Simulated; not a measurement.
System: Sr2Ta2O7 (Cmcm).

```
Sr Ta O
1.0
     1.98040  -13.68659    0.00000
     1.98040   13.68659    0.00000
     0.00000    0.00000    5.71143
Sr Ta O
4 4 14
Direct
  0.28630 0.71370 0.75000
  0.71370 0.28630 0.25000
  0.44685 0.55315 0.25000
  0.55315 0.44685 0.75000
  0.84053 0.15947 0.25000
  0.15947 0.84053 0.75000
  0.94509 0.05491 0.75000
  0.05491 0.94509 0.25000
  0.00000 0.00000 0.00000
  0.00000 0.00000 0.50000
  0.54672 0.45328 0.25000
  0.45328 0.54672 0.75000
  0.90090 0.09910 0.00811
  0.09910 0.90090 0.99189
  0.09910 0.90090 0.50811
  0.90090 0.09910 0.49189
  0.79385 0.20615 0.48829
  0.20615 0.79385 0.51171
  0.20615 0.79385 0.98829
  0.79385 0.20615 0.01171
  0.35098 0.64902 0.25000
  0.64902 0.35098 0.75000
```

The cell and positions are those that the Materials Project relaxed with its own functionals (PBE, PBE+U or r2SCAN), kept fixed. Spin-orbit coupling is left out unless a run names it. PAW set soft_2, made with PBE.

Gaps computed with an electronic-structure code without a self-energy: LDA 2.90 eV. The mean ε∞ by LDA perturbation theory is 4.52.

Q: Estimate the G0W0@LDA gap with 4×4×2 mesh, 924 empty bands, screening to 120 eV, default PAW files.

About 4.58 eV: on its mesh the run moves the gap from 2.89 eV by +1.69 eV. One-shot corrections scale roughly with one over ε∞, here 0.22. Bands and cutoff are finite, so the gap is not at the basis limit. The miss can reach some tenths of an eV and take either sign; the mesh is an error of its own. The 4×4×2 mesh is coarse for this cell (its supercell is 11 Å along the shortest edge). The RPA ε∞ on it, from the LDA start, is 4.12, 4.46 and 4.70; such meshes misread the long-range screening, most where the gap is narrow. The many-body steps are scalar-relativistic: spin-orbit coupling is not in them.

Measured cost of the runs behind these results (LDA, Sr2Ta2O7, 22 atoms, cutoff 420 eV), all on 1 × NVIDIA GB200 (shared by up to 2 runs) with 24 threads of Arm Neoverse V2, shared host:

| run | k-mesh | empty bands | screening cutoff | frequencies | wall time |
| --- | --- | --- | --- | --- | --- |
| SCF and bands | 6×6×4 | – | – | – | 3.6 s |
| G0W0 | 4×4×2 | 924 | 120 eV | contour deformation | 65 s |
| dielectric response | 6×6×4 | – | – | – | 32 s |

[Paths, hosts, dates, memory and timing lines, banners, echoed tables and standing remarks are left out of the program output.]

[Logs are printed without paths, hosts, clocks, repeated set-up lines and the standing remarks that a program may print on its own settings, such as how far it seeks lower states.]

[Runs of the session that timed out or met a known fault of the program may be left out.]

[Cells called generated may have been cut or substituted from an entry of the Crystallography Open Database or the Materials Project.]

[Hosts, paths, dates, database ids (printed as entryN), source tags and the programs' standing remarks are cut or masked in the printed files.]
